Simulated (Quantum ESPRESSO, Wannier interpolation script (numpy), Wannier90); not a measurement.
# Ti: Hall response under strain, part 2 of 2

How sensitive is the Hall response of Ti to the lattice?

Quantum ESPRESSO and Wannier90; PBE, plane waves, spinors with spin–orbit coupling; Wannier interpolation.

So far. Step 6 (Interpolation on dense meshes): On the meshes from coarse to fine the spin Hall component z:xy at 300 K reads -28, -30 and -32 (hbar/e) S/cm. The last step changes it by about 5 %, in the same direction as the step before and not much less, so it is still drifting. Step 7 (The state with spin–orbit coupling, Quantum ESPRESSO): The run, held to time reversal, converged; its Fermi energy lies at 13.20 eV on this program's zero.

## (9) Berry-phase sums

Level of this step: Wannier interpolation of PBE plane-wave DFT on spinors with spin-orbit coupling, PseudoDojo norm-conserving fully relativistic potentials; rigid bands, intrinsic parts (Wannier interpolation script (numpy)).

The same sums are made on Wannier90's model.

The input, berry.in:

```
seed = w
model = wannier90
reduce_mesh = true
fermi_energy = 13.19605
temperature = 300
threads = 4
electrons = 8
meshes = 25 25 15  55 55 33  80 80 48
outer_window = 6.83 51.24
frozen_window = 6.83 16.2
l_leaves_out = 2 5  # p shells of the metals
broadening = 0.1
```

On the command line:

```bash
$ python berry.py berry.in
```

What it wrote:

```text
Wannier interpolation of Berry-phase quantities

 bands 74, functions 36, k-points 75 (5 5 3), neighbours 8
 states in the outer window: 64 to 72; frozen: 14 to 20
 subspace: Omega_I = 29.4641 A^2 [...]; least singular value of the projections 1.31e-01; [...]; share on the trial orbitals 0.9936
 total spread 50.5135 A^2
   n      centre (A)                     spread (A^2)
   1    0.0000    1.7383    1.1232     2.0854
   2    0.0000    1.7383    1.1232     2.0854
   3    0.0000    1.7383    1.1232     2.3135
   4    0.0000    1.7383    1.1232     2.3135
   5    0.0000    1.7723    1.1232     2.0976
   6    0.0000    1.7723    1.1232     2.0976
[...]
sums are averaged over 48 operations of the point group (24 with time reversal)
 Fermi level of the model for 8 electrons at 300 K: 13.2042 eV (+8 meV from the typed one)
 model ready after 4 s

 anomalous Hall conductivity at the Fermi level (S/cm)
   mesh            T = 0: yz          zx          xy    |  T: yz          zx          xy       seconds   points summed
   25   25   15          0.0         0.0         0.0  |         0.0         0.0         0.0       5.3      9375
   55   55   33          0.0         0.0         0.0  |         0.0         0.0         0.0       4.0      7200
   80   80   48          0.0         0.0         0.0  |         0.0         0.0         0.0      10.9     20250
 mesh 25 25 15: spin Hall z:xy x:yz y:zx     -17.8     -14.6     -12.5; orbital    3100.7    4944.3    3962.3; Nernst   0.000   0.000   0.000
 mesh 55 55 33: spin Hall z:xy x:yz y:zx     -25.7     -14.4     -12.6; orbital    3099.9    4952.5    3970.2; Nernst   0.000   0.000   0.000
 mesh 80 80 48: spin Hall z:xy x:yz y:zx     -25.0     -16.4     -12.9; orbital    3098.3    4949.1    3979.9; Nernst   0.000   0.000   0.000
 largest part removed by the averaging on the shifted mesh 25 25 15 (noise of model and mesh): ahc 0, shc 1, ohc 112

 at the Fermi level, T = 300 K: states below 8.000, density of states 1.894 /eV a cell
[...]
plasma energies xx yy zz (eV):    4.011    4.011    3.477
[...]
spin Hall conductivity ((hbar/e) S/cm); rows current, columns field
   x         0.0        0.0        0.0
             0.0        0.0      -16.4
             0.0       12.9        0.0
   y         0.0        0.0       16.4
             0.0        0.0        0.0
           -12.9        0.0        0.0
   z         0.0      -25.0        0.0
            25.0        0.0        0.0
             0.0        0.0        0.0
 orbital (atom-centred) Hall conductivity ((hbar/e) S/cm); rows current, columns field
   x         0.0        0.0        0.0
             0.0        0.0     4949.1
             0.0    -3979.9        0.0
   y         0.0        0.0    -4949.1
             0.0        0.0        0.0
          3979.9        0.0        0.0
   z         0.0     3098.3        0.0
         -3098.3        0.0        0.0
             0.0        0.0        0.0
[...]
done after 24 s
```

The job ended after 24 s (4 threads of Intel Xeon 6975P-C (Granite Rapids), shared host; peak memory 0.42 GiB; 91 s of CPU time).

The model follows the run's bands within 1.5 eV of the Fermi energy to 17 meV r.m.s. and 144 meV at worst, inside the 50 and 400 meV that were set as limits.

On the meshes from coarse to fine the spin Hall component z:xy at 300 K reads -18, -26 and -25 (hbar/e) S/cm. The value is small, and the last step changes it by about 0.7.

## (10) The other members

The remaining members follow the same steps, on meshes that follow the cell. Their meshes and the values on the three meshes of the zone sum are listed; a run whose values don't stand shows the reason.

| run | SCF mesh | Wannier mesh | finest sum | spin Hall value on the three meshes |
| --- | --- | --- | --- | --- |
| axial strain -0.020 | 8×8×5 | 5×5×3 | 80×80×48 | -27, -33, -34 |
| axial strain +0.020 | 8×8×5 | 5×5×3 | 80×80×48 | -17, -26, -25 |
| axial strain +0.040 | 8×8×5 | 6×6×3 | 84×84×42 | -42, -32, -32 |

## (11) Trends

| run | spin Hall conductivity ((hbar/e) S/cm) | miss along the path near the Fermi energy, r.m.s. (eV) |
| --- | --- | --- |
| unstrained | -32 | 0.0165 |
| axial strain -0.040 | -25 | 0.0172 |
| axial strain -0.020 | -34 | 0.0149 |
| axial strain +0.020 | -25 | 0.017 |
| axial strain +0.040 | -32 | 0.0138 |

The runs together, line z:xy. The spin Hall conductivity, z:xy by shift of the Fermi energy, zero at the neutral filling; values in (hbar/e) S/cm:

| shift of the Fermi energy (eV) | unstrained | axial strain -0.040 | axial strain -0.020 | axial strain +0.020 | axial strain +0.040 |
| --- | --- | --- | --- | --- | --- |
| -1.4 | 164 | 110 | 147 | 104 | 75.2 |
| -1.2 | 117 | 49.8 | 71.2 | 73.7 | 173 |
| -1.0 | -10.7 | -7.6 | -21.2 | 30.6 | 76.1 |
| -0.8 | 12.7 | 4 | 4.1 | 34.3 | 16.9 |
| -0.6 | 19.1 | 12.3 | 9.50 | 31.1 | 40.1 |
| -0.4 | -8.5 | -13.1 | -10 | -8.2 | -5.6 |
| -0.2 | -99.6 | -58.3 | -91.6 | -86.7 | -80.2 |
| 0.0 | -32.0 | -25.0 | -34.1 | -25.3 | -32.1 |
| 0.2 | 121 | 106 | 126 | 89.1 | 85.9 |
| 0.4 | -23.9 | -189 | -61.1 | -56.8 | -46.2 |
| 0.6 | -329 | -349 | -363 | -138 | -72.1 |
| 0.8 | -139 | -237 | -161 | -230 | -378 |
| 1.0 | -44.6 | -60 | 1.9 | -146 | -246 |
| 1.2 | -196 | -318 | -237 | -248 | -261 |
| 1.4 | -75.7 | -43.4 | -69.0 | -91.4 | -111 |

The three components z:xy, x:yz and y:zx, in (ħ/e) S/cm:

| run | z:xy | x:yz | y:zx |
| --- | --- | --- | --- |
| unstrained | -32 | -20 | -15 |
| axial strain -0.040 | -25 | -16 | -13 |
| axial strain -0.020 | -34 | -19 | -14 |
| axial strain +0.020 | -25 | -24 | -19 |
| axial strain +0.040 | -32 | -28 | -24 |

## (12) A law for the trend

If no state crosses the Fermi energy abruptly, the value should move smoothly with the strain ε, and a parabola σ = c0 + c1 ε + c2 ε² should hold the slope and its change. Runs flagged as in doubt, or whose last mesh step exceeds 10 %, are not used. The run “unstrained” is left out of the fit.

| ε | computed ((hbar/e) S/cm) | fit | residual |
| --- | --- | --- | --- |
| -0.040 | -25 | -27 | 2 |
| -0.020 | -34 | -29 | -5 |
| 0.020 | -25 | -30 | 5 |
| 0.040 | -32 | -29 | -3 |

Least squares gives c0 = -29.83, c1 = -25 and c2 = 833.3 (hbar/e) S/cm, with an r.m.s. residual of 4.0. At ε = 0.000 the fit gives (-29.83) + (-25) × (0.000) + (833.3) × (0.000)² = -30, and the run left out has -32.

## (13) Results

| Quantity | Value |
| --- | --- |
| spin Hall conductivity z:xy, unstrained | -32 (hbar/e) S/cm |
| spin Hall conductivity z:xy, axial strain -0.040 | -25 (hbar/e) S/cm |
| spin Hall conductivity z:xy, axial strain -0.020 | -34 (hbar/e) S/cm |
| spin Hall conductivity z:xy, axial strain +0.020 | -25 (hbar/e) S/cm |
| spin Hall conductivity z:xy, axial strain +0.040 | -32 (hbar/e) S/cm |

In words: The component that moves most, x:yz, spans -28 to -16 (ħ/e) S/cm over the 5 runs whose values stand, and z:xy spans -34 to -25. Atoms moved with the cell and were not relaxed. The residuals aren't small against the spread, which can be noise of the meshes and models or real steps; the runs don't tell which. The fit misses the run left out by 2 (hbar/e) S/cm, against a spread of 9 over the series. All runs share the errors of the recipe, which such a test can't show. Axial strain changes the main axis by the stated share at fixed volume. Only the intrinsic part is computed; wherever there are carriers, scattering adds side-jump and skew parts of either sign.

[Logs and program files are shortened in this print: banners, set-up blocks, solver, clock and traceback lines can be left out without a mark of their own.]

[Logs are printed without paths, hosts, clocks, repeated set-up lines and the standing remarks that a program may print on its own settings, such as how far it seeks lower states.]

[Hosts, paths, dates, database ids (printed as entryN), source tags and the programs' standing remarks are cut or masked in the printed files.]

[Where a cell is said to come from a database of computed structures, the database is the Materials Project.]

[Lattice constants of own cells that a recipe calls measured were typed without a cited source.]

[This study's Quantum ESPRESSO runs used version 7.5.]
